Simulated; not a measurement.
# Simulated XPS, UPS and emission spectra of RbNO3, part 2 of 3

Wanted: projected DOS of RbNO3, weighted into photoemission and X-ray emission spectra, at several levels of theory.

DFT, PBEsol, plane-wave PAW, default files, scalar-relativistic (the session's first sound run).

So far. Step 2 (Self-consistent run, DOS and bands): At this level the gap is 3.03 eV on the path.

## Step 3: With spin–orbit coupling

This step: DFT, PBEsol, plane-wave PAW, default files, with spin-orbit coupling.

Spin–orbit coupling splits and shifts levels of heavy atoms, so the bands are solved again with spinors.

Contents of input.yaml:

```yaml
crystal:
  lattice:
    - [2.8197236477, 1.627968207, 3.4602663446]
    - [-2.8197236477, 1.627968207, 3.4602663446]
    - [0.0, -3.255936414, 3.4602663446]
  atoms:
    - { symbol: Rb, position: [0.505086, 0.505086, 0.505086] }
    - { symbol: O, position: [0.0951, 0.0951, 0.705558] }
    - { symbol: O, position: [0.705558, 0.0951, 0.0951] }
    - { symbol: O, position: [0.0951, 0.705558, 0.0951] }
    - { symbol: "N", position: [0.966257, 0.966257, 0.966257] }
kpoints:
  mp_grid: { grid: [6, 6, 6] }
  band_path:
    path:
      - [[0.0, 0.0, 0.0], [0.5, 0.5, 0.5], [0.685769, 0.314231, 0.5]]
      - [[0.5, -0.314231, 0.314231], [0.5, 0.0, 0.0], [0.0, 0.0, 0.0], [0.407116, -0.407116, 0.0]]
      - [[0.592884, 0.0, 0.407116], [0.5, 0.0, 0.5], [0.0, 0.0, 0.0]]
    npoints: 12
scf:
  occupations: { method: fermi_dirac, width: 0.02 }
  n_extra_bands: 28
hamiltonian:
  xc: pbesol
  pseudopotentials: { kind: paw_fr }
output:
  forces: true
  stress: true
  dos:
    projected: true
    de: 0.05
    e_range: [-30, 12]
    nscf_kmesh: { grid: [10, 10, 10] }
    method: { smearing: { sigma: 0.08, scheme: gaussian } }
  fatbands: true
magnetization:
  noncollinear: true
  spin_orbit: true
```

Run with:

```bash
> dft run input.yaml --threads 2 --pin off --max-ram 4096MiB --backend cpu --events-out ev --progress --plain --runs-dir out
```

Numbers of over 12 decimals in the logs are rounded to 6 here.

Log:

```text
[...]
non-collinear run that drives no moment, with spin-orbit: no starting moment large enough to seed its density (crystal.atoms[].spin), no starting occupations that ask for one, no magnetisation constraint and no magnetic field, so the semilocal B_xc is pinned to zero
Crystal: 5 atoms, lattice volume = 95.304 Å³
Basis set: ecut = 420 eV, 1883 PW (Γ), exchange–correlation on 64×64×64 points (8 copies of the dense FFT grid, shifted against one another)
Bands: 60, of which v1, the nominal top of the filled ones, is band 32 counted from 1 (31 counted from 0)
Symmetry: 6 space group operations + 6 with time reversal
[...]
k-points: 32 of 216 (time reversal used)
Projection manifold: j_resolved (fully-relativistic pseudo-atomic orbitals)
[...]
SCF iter   1: F=—  HF=-5280.236937 eV  |F-HF|=—  |Δ(HF+E_count)|=         —  Δρ=9.29e-2  dr2=1.16e1  dr2_m=0.00e0 (ungated)  ethr=3.10e-3  |M|=0.00e0 ∫|m|=0.00e0 μB  |m|>n=0.0e0 m-floor=0.0e0 τ_xc=0.0e0  β_m=0.30  ⟨swp⟩=7.1  Hψ=10428  notcnv=0  defer=380
[...]
spin=Noncollinear: Resta preconditioning applied to the charge; magnetization (m_x, m_y, m_z) channels mix plain (no charge-response kernel on spin).
SCF iter   2: F=—  HF=-5277.433730 eV  |F-HF|=—  |Δ(HF+E_count)|=    2.80e0  Δρ=5.06e-2  dr2=2.93e0  dr2_m=0.00e0 (ungated)  ethr=3.10e-3  |M|=0.00e0 ∫|m|=0.00e0 μB  |m|>n=0.0e0 m-floor=0.0e0 τ_xc=0.0e0  β_m=0.42  ⟨swp⟩=3.0  Hψ=3355  notcnv=0  defer=756
[...]
SCF iter   9: F=-5276.312813 eV  HF=-5276.312813 eV  |F-HF|=4.67e-9  |Δ(HF+E_count)|=   3.03e-7  Δρ=2.78e-6  dr2=4.59e-9  dr2_m=0.00e0 (ungated)  ethr=3.13e-10  |M|=0.00e0 ∫|m|=0.00e0 μB  |m|>n=0.0e0 m-floor=0.0e0 τ_xc=0.0e0  ⟨swp⟩=14.0  Hψ=13658  notcnv=0
SCF 1 converged in 9 iterations: F = -5276.312813 eV  dr2 = 4.59e-9
[...]
NSCF: frozen V_eff on 87 k-points
[...]
SCF converged after 9 iterations
Magnetization: |M| = 0.0000 μB,  M = (+0.0000, +0.0000, +0.0000) μB
Absolute magnetization: 0.0000 μB (∫|m|)
  site 0: m = (+0.0000, +0.0000, +0.0000) μB, |m| = 0.0000 μB  (R = 1.21 Å)
  site 1: m = (+0.0000, +0.0000, +0.0000) μB, |m| = 0.0000 μB  (R = 0.52 Å)
  site 2: m = (+0.0000, +0.0000, +0.0000) μB, |m| = 0.0000 μB  (R = 0.52 Å)
  site 3: m = (+0.0000, +0.0000, +0.0000) μB, |m| = 0.0000 μB  (R = 0.52 Å)
  site 4: m = (+0.0000, +0.0000, +0.0000) μB, |m| = 0.0000 μB  (R = 0.52 Å)
Free energy (F): -5276.312813 eV
[...]
Internal energy: -5276.312813 eV  (E = F + TS)
E sigma→0 (E₀):  -5276.312813 eV
Fermi energy:    2.953848 eV
[...]
--- Forces (eV/Å), atoms counted from 1 ---
  atom   1  Rb     0.00000000     0.00000000     0.10879213
  atom   2  O      0.00000000    -0.68960528    -0.02206758
  atom   3  O      0.59721569     0.34480264    -0.02206758
  atom   4  O     -0.59721569     0.34480264    -0.02206758
  atom   5  N     -0.00000000     0.00000000    -0.04260373
  max |Σ_I F_I| component: 1.43e-5 eV/Å
--- Stress (GPa, compression-positive) ---
       -2.819379       0.000000      -0.000000
        0.000000      -2.819379       0.000000
       -0.000000       0.000000      -0.641814
  P = ⅓ Tr σ = -2.0935 GPa (-20.935 kbar)
--- Band table (eV; the first three rows and the last of 32) ---
  k-point 0: bands = [... 28 lower, -0.4351, -0.4351, 1.3754, 1.3754, 4.9201, 4.9201, 6.1139, 6.1139, ... 24 higher]
  k-point 1: bands = [... 28 lower, -0.3773, -0.3732, 1.3179, 1.3186, 4.8919, 4.8925, 6.4781, 6.4791, ... 24 higher]
  k-point 2: bands = [... 28 lower, -0.3000, -0.2984, 1.2045, 1.2051, 4.8641, 4.8650, 7.3341, 7.3371, ... 24 higher]
  k-point 31: bands = [... 28 lower, -0.1651, -0.1651, 1.4279, 1.4279, 4.4584, 4.4584, 8.3547, 8.3547, ... 24 higher]
```

The job ended after 3 min (2 threads of Arm Neoverse V1, shared host; peak memory 0.84 GiB; 5.9 min of CPU time).

Numbers from this step:

```yaml
free_energy: -5276.3128 eV
```

Electronic bands along the path, in eV, zero at the valence-band maximum; v1 is the highest filled band, c1 the lowest empty one:

```csv
point,v4,v3,v2,v1,c1,c2,c3,c4
Γ,-1.86,-1.86,-0.05,-0.05,3.49,3.49,4.69,4.69
halfway,-1.67,-1.66,-0.03,-0.03,3.15,3.15,6.01,6.01
T,-1.59,-1.59,0.00,0.00,3.03,3.03,6.93,6.93
halfway,-1.60,-1.60,-0.04,-0.04,3.11,3.12,7.00,7.00
H2,-1.62,-1.62,-0.14,-0.14,3.29,3.30,7.09,7.10
jump to H0,-1.62,-1.62,-0.14,-0.14,3.29,3.30,7.09,7.10
halfway,-1.65,-1.65,-0.27,-0.27,3.46,3.46,6.81,6.82
L,-1.68,-1.68,-0.28,-0.28,3.43,3.43,6.59,6.59
halfway,-1.77,-1.77,-0.17,-0.17,3.45,3.45,5.44,5.45
Γ,-1.86,-1.86,-0.05,-0.05,3.49,3.49,4.69,4.69
halfway,-1.74,-1.73,-0.23,-0.23,3.49,3.49,5.77,5.77
S0,-1.63,-1.63,-0.23,-0.22,3.44,3.44,6.83,6.84
jump to S2,-1.63,-1.63,-0.23,-0.22,3.44,3.44,6.83,6.84
halfway,-1.62,-1.62,-0.20,-0.20,3.43,3.43,6.85,6.85
F,-1.62,-1.62,-0.19,-0.19,3.43,3.43,6.85,6.85
halfway,-1.73,-1.73,-0.14,-0.14,3.39,3.39,5.80,5.81
Γ,-1.86,-1.86,-0.05,-0.05,3.49,3.49,4.69,4.69
```

Of the projections kept (Rb s, Rb p, O s, O p, N s, N p, not projected), the largest for each band there; the rest of the weight can lie on other orbitals:

```csv
point,v4,v3,v2,v1,c1,c2,c3,c4
Γ,O p 0.99,O p 0.99,O p 1.00,O p 1.00,O p 0.59,O p 0.59,Rb s 0.77,Rb s 0.77
T,O p 0.99,O p 0.99,O p 1.00,O p 1.00,O p 0.49,O p 0.49,not projected 0.40,not projected 0.40
H2,O p 0.99,O p 0.99,O p 0.99,O p 0.99,O p 0.57,O p 0.57,not projected 0.86,not projected 0.86
H0,O p 0.99,O p 0.99,O p 0.99,O p 0.99,O p 0.57,O p 0.57,not projected 0.86,not projected 0.86
L,O p 0.98,O p 0.98,O p 0.99,O p 0.99,O p 0.57,O p 0.57,not projected 0.61,not projected 0.61
Γ,O p 0.99,O p 0.99,O p 1.00,O p 1.00,O p 0.59,O p 0.59,Rb s 0.77,Rb s 0.77
```

The two runs compared:

```csv
quantity,this run,base run,difference
gap on the path (eV),3.0305,3.0304,1.0e-4
least direct gap on the path (eV),3.0305,3.0304,1.0e-4
gap on the k-mesh (eV),3.0305,3.0304,5.9e-5
```

On this path the gap is direct, 3.03 eV, with the valence top at T and the conduction bottom at T.

## Step 4: With LDA

This step: DFT, LDA, plane-wave PAW, default files, scalar-relativistic.

The run is repeated with LDA on the same cell, to see how much the levels hang on the functional.

input.yaml: that of step 3 with these lines changed.

```diff
@@ -21,6 +21,6 @@
   occupations: { method: fermi_dirac, width: 0.02 }
-  n_extra_bands: 28
+  n_extra_bands: 14
 hamiltonian:
-  xc: pbesol
-  pseudopotentials: { kind: paw_fr }
+  xc: lda
+  pseudopotentials: { kind: paw }
 output:
@@ -33,6 +33,2 @@
     nscf_kmesh: { grid: [10, 10, 10] }
-    method: { smearing: { sigma: 0.08, scheme: gaussian } }
   fatbands: true
-magnetization:
-  noncollinear: true
-  spin_orbit: true
```

Log:

```text
[...]
Crystal: 5 atoms, lattice volume = 95.304 Å³
Basis set: ecut = 420 eV, 1883 PW (Γ)
Bands: 30, of which v1, the nominal top of the filled ones, is band 16 counted from 1 (15 counted from 0)
Symmetry: 6 space group operations
[...]
k-points: 32 of 216 (time reversal used)
[...]
SCF iter   1: F=—  HF=-5207.852565 eV  |F-HF|=—  |Δ(HF+E_count)|=         —  Δρ=8.11e-3  dr2=5.27e-2  ethr=1.77e-3  ⟨swp⟩=6.2  Hψ=4930  notcnv=0  defer=20
[...]
SCF iter   7: F=-5207.836911 eV  HF=-5207.836911 eV  |F-HF|=9.88e-9  |Δ(HF+E_count)|=   1.37e-7  Δρ=2.88e-6  dr2=8.04e-9  ethr=3.13e-10  ⟨swp⟩=9.5  Hψ=5012  notcnv=0
SCF 1 converged in 7 iterations: F = -5207.836911 eV  dr2 = 8.04e-9
[...]
SCF converged after 7 iterations
Free energy (F): -5207.836911 eV
[...]
Internal energy: -5207.836911 eV  (E = F + TS)
E sigma→0 (E₀):  -5207.836911 eV
Fermi energy:    2.607761 eV
[...]
--- Forces (eV/Å), atoms counted from 1 ---
  atom   1  Rb    -0.00000000     0.00000000     0.05449991
  atom   2  O      0.00000000    -1.23030910     0.00033442
  atom   3  O      1.06547893     0.61515455     0.00033442
  atom   4  O     -1.06547893     0.61515455     0.00033442
  atom   5  N     -0.00000000     0.00000000    -0.05552150
  max |Σ_I F_I| component: 1.83e-5 eV/Å
--- Stress (GPa, compression-positive) ---
       -6.272025       0.000000      -0.000000
        0.000000      -6.272025       0.000000
       -0.000000       0.000000      -2.131727
  P = ⅓ Tr σ = -4.8919 GPa (-48.919 kbar)
--- Band table (eV; the first three rows and the last of 32) ---
  k-point 0: bands = [... 12 lower, -0.7893, -0.7531, -0.7531, 1.0841, 4.5553, 5.5288, 8.9925, 8.9925, ... 10 higher]
  k-point 1: bands = [... 12 lower, -0.8561, -0.7070, -0.6889, 1.0249, 4.5231, 5.8994, 8.8291, 9.1736, ... 10 higher]
  k-point 2: bands = [... 12 lower, -0.9164, -0.6348, -0.6128, 0.9072, 4.4968, 6.7525, 8.4741, 9.5786, ... 10 higher]
  k-point 31: bands = [... 12 lower, -0.8869, -0.4746, -0.4746, 1.1384, 4.0565, 7.8331, 9.0022, 9.9591, ... 10 higher]
```

It took 28 s on 2 threads; peak memory 0.41 GiB; 55 s of CPU time.

This step gave:

```yaml
free_energy: -5207.8369 eV
fermi_energy: 2.608 eV
pressure: -4.892 GPa
gap_on_the_k_mesh: 2.918 eV
share_of_occupied_states_in_no_projected_shell: 0.0067 of the occupied states in the window
gap_on_the_path: 2.918 eV
least_direct_gap_on_the_path: 2.918 eV
```

The electronic bands at the labelled points (eV, zero at the valence-band maximum; v1 is the highest filled band, c1 the lowest empty one):

```csv
point,v4,v3,v2,v1,c1,c2
Γ,-1.93,-1.89,-1.89,-0.05,3.42,4.39
halfway,-2.04,-1.69,-1.69,-0.03,3.04,5.76
T,-2.02,-1.61,-1.61,0.00,2.92,6.70
halfway,-2.02,-1.66,-1.62,-0.05,3.01,6.75
H2,-2.01,-1.74,-1.64,-0.15,3.21,6.81
jump to H0,-2.01,-1.74,-1.64,-0.15,3.21,6.81
halfway,-2.02,-1.81,-1.67,-0.28,3.38,6.51
L,-2.08,-1.75,-1.70,-0.29,3.35,6.28
halfway,-2.03,-1.80,-1.80,-0.17,3.37,5.16
Γ,-1.93,-1.89,-1.89,-0.05,3.42,4.39
halfway,-1.98,-1.83,-1.76,-0.24,3.42,5.47
S0,-2.01,-1.82,-1.65,-0.23,3.36,6.54
jump to S2,-2.01,-1.82,-1.65,-0.23,3.36,6.54
halfway,-1.98,-1.84,-1.64,-0.21,3.35,6.55
F,-1.97,-1.85,-1.64,-0.20,3.35,6.55
halfway,-1.96,-1.83,-1.75,-0.14,3.30,5.52
Γ,-1.93,-1.89,-1.89,-0.05,3.42,4.39
```

Of the projections kept (Rb s, Rb p, O s, O p, N s, N p, not projected), the largest for each band there; the rest of the weight can lie on other orbitals:

```csv
point,v4,v3,v2,v1,c1,c2
Γ,O p 0.97,O p 0.99,O p 0.99,O p 1.00,O p 0.59,Rb s 0.77
T,O p 0.97,O p 0.99,O p 0.99,O p 1.00,O p 0.48,not projected 0.42
H2,O p 0.97,O p 0.98,O p 0.99,O p 0.99,O p 0.56,not projected 0.88
H0,O p 0.97,O p 0.98,O p 0.99,O p 0.99,O p 0.56,not projected 0.88
L,O p 0.98,O p 0.98,O p 0.98,O p 0.99,O p 0.57,not projected 0.62
Γ,O p 0.97,O p 0.99,O p 0.99,O p 1.00,O p 0.59,Rb s 0.77
```

The electronic bands as a text plot (rows in eV, shown from -8.0 to 4.4 only; labels by their first letter):

```
    4.1 |                                +
    3.6 |+                 +++++    ++++++++++++++++           ++
    3.1 | +++++++++++++++++     ++++                +++++++++++
    2.6 |
    2.1 |
    1.6 |
    1.0 |
    0.5 |
    0.0 |*******************       ************    **************
   -0.5 |                   *******            ****
   -1.0 |
   -1.5 |  **************************        ****************
   -2.1 |********************************************************
   -2.6 |
   -3.1 |
   -3.6 |
   -4.1 |
   -4.6 |
   -5.2 |
   -5.7 |
   -6.2 |
   -6.7 |    ************************         **************
   -7.2 |****             ***************************************
   -7.7 |********************************************************
         Γ         T   H|H      L        Γ         S|SF         Γ
```

The two runs compared:

```csv
quantity,this run,base run,difference
gap on the path (eV),2.9182,3.0304,-0.112
least direct gap on the path (eV),2.9182,3.0304,-0.112
gap on the k-mesh (eV),2.9182,3.0304,-0.112
```

The two runs differ clearly in the gap on the k-mesh: 2.92 eV against 3.03 eV.

At this level the gap is 2.92 eV on the path.

## Step 5: Another try

In this try the input is made faulty on purpose, to show what that does.

This step: DFT, PBEsol, plane-wave PAW, default files, scalar-relativistic; changed: crystal.lattice = [[1.97380655, 1.13957774, 2.42218644], [-1.97380655, 1.13957774, 2.42218644], [0.0, -2.27915549, 2.42218644]], scf.max_iter = 100.

The cell differs from the one that the last finished run ended in (a 4.751 → 3.326 Å, b 4.751 → 3.326 Å, c 4.751 → 3.326 Å).

Contents of input.yaml:

```yaml
crystal:
  lattice:
    - [1.97380655, 1.13957774, 2.42218644]
    - [-1.97380655, 1.13957774, 2.42218644]
    - [0.0, -2.27915549, 2.42218644]
  atoms:
    - { symbol: Rb, position: [0.505086, 0.505086, 0.505086] }
    - { symbol: O, position: [0.0951, 0.0951, 0.705558] }
    - { symbol: O, position: [0.705558, 0.0951, 0.0951] }
    - { symbol: O, position: [0.0951, 0.705558, 0.0951] }
    - { symbol: "N", position: [0.966257, 0.966257, 0.966257] }
kpoints:
  mp_grid: { grid: [6, 6, 6] }
scf:
  occupations: { method: fermi_dirac, width: 0.02 }
  n_extra_bands: 14
  max_iter: 100
hamiltonian:
  xc: pbesol
  pseudopotentials: { kind: paw }
output:
  forces: true
  stress: true
  dos:
    projected: true
    de: 0.05
    e_range: [-30, 12]
    nscf_kmesh: { grid: [10, 10, 10] }
```

Log:

```text
[...]
Crystal: 5 atoms, lattice volume = 32.689 Å³
Basis set: ecut = 420 eV, 645 PW (Γ), exchange–correlation on 48×48×48 points (8 copies of the dense FFT grid, shifted against one another)
Bands: 30, of which v1, the nominal top of the filled ones, is band 16 counted from 1 (15 counted from 0)
Symmetry: 6 space group operations
[...]
k-points: 32 of 216 (time reversal used)
[...]
SCF iter   1: F=—  HF=-5227.419491 eV  |F-HF|=—  |Δ(HF+E_count)|=         —  Δρ=6.24e-2  dr2=5.51e-1  ethr=1.77e-3  ⟨swp⟩=7.3  Hψ=5657  notcnv=0  defer=61
[...]
SCF iter   7: F=-5227.364656 eV  HF=-5227.364656 eV  |F-HF|=3.63e-9  |Δ(HF+E_count)|=   1.50e-7  Δρ=1.06e-5  dr2=1.83e-8  ethr=3.13e-10  ⟨swp⟩=12.7  Hψ=6000  notcnv=0
SCF 1 converged in 7 iterations: F = -5227.364656 eV  dr2 = 1.83e-8
[...]
SCF converged after 7 iterations
Free energy (F): -5227.364656 eV
[...]
Internal energy: -5227.364656 eV  (E = F + TS)
E sigma→0 (E₀):  -5227.364656 eV
Fermi energy:    18.298493 eV
[...]
--- Forces (eV/Å), atoms counted from 1 ---
  atom   1  Rb    -0.00000000    -0.00000000     5.47741578
  atom   2  O      0.00000000   102.62838708    -2.56204457
  atom   3  O    -88.87879036   -51.31419354    -2.56204467
  atom   4  O     88.87879036   -51.31419354    -2.56204467
  atom   5  N     -0.00000000    -0.00000000     2.20859248
  max |Σ_I F_I| component: 1.26e-4 eV/Å
--- Stress (GPa, compression-positive) ---
      871.747614      -0.000000      -0.000000
       -0.000000     871.747614       0.000000
       -0.000000       0.000000     161.381349
  P = ⅓ Tr σ = 634.9589 GPa (6349.589 kbar)
--- Band table (eV; the first three rows and the last of 32) ---
  k-point 0: bands = [... 12 lower, 9.9789, 13.4508, 13.4508, 16.1653, 22.1432, 23.0389, 26.1120, 26.1120, ... 10 higher]
  k-point 1: bands = [... 12 lower, 10.8175, 13.2747, 13.5929, 15.7480, 21.7962, 24.1592, 26.3355, 26.5370, ... 10 higher]
  k-point 2: bands = [... 12 lower, 12.0737, 13.0828, 13.8444, 15.0515, 22.1556, 24.7079, 26.0213, 27.3300, ... 10 higher]
  k-point 31: bands = [... 12 lower, 11.6504, 14.2972, 14.2972, 16.5451, 21.4202, 25.4398, 27.3974, 27.3974, ... 10 higher]
```

Run time: 7.9 s. Hardware: 2 threads; peak memory 0.31 GiB; 16 s of CPU time.

Residual by cycle:

cycle, log10 residual and a bar from the least value:
```
        1       -0.3 ##############################
        2       -1.3 ##########################
        3       -2.1 #######################
        4       -3.9 ################
        5       -5.2 ##########
        6       -6.3 ######
        7       -7.7
```

The run finished. A setting was moved off its sound value on purpose, so it serves as a test and not as the result.

The fault put into the input: a lattice far too small (crystal.lattice).

Side by side:

```csv
quantity,this run,sound run,difference
free energy (eV),-5227.4,-5275.8,48.4
energy at zero smearing (eV),-5227.4,-5275.8,48.4
Fermi energy (eV),18.298,2.9538,15.3
pressure (GPa),634.96,-2.0943,637
gap on the k-mesh (eV),3.5015,3.0304,0.471
share of occupied states in no projected shell (of the occupied states in the window),0.0142,0.0065,0.00770
```

The pressure changes sign: 635 GPa against -2.09 GPa.

(Part 2 of 3 ends here.)

[Logs are printed without paths, hosts, clocks, repeated set-up lines and the standing remarks that a program may print on its own settings, such as how far it seeks lower states.]

[Hosts, paths, dates, database ids (printed as entryN), source tags and the programs' standing remarks are cut or masked in the printed files.]

[Maps of the electrostatic potential energy from the program leave out the sawtooth potential of an applied field or a dipole correction, so their vacuum need not be flat; work functions include it.]

[Peak lists hold at most the 14 tallest peaks of each spectrum; further lines can be left out.]
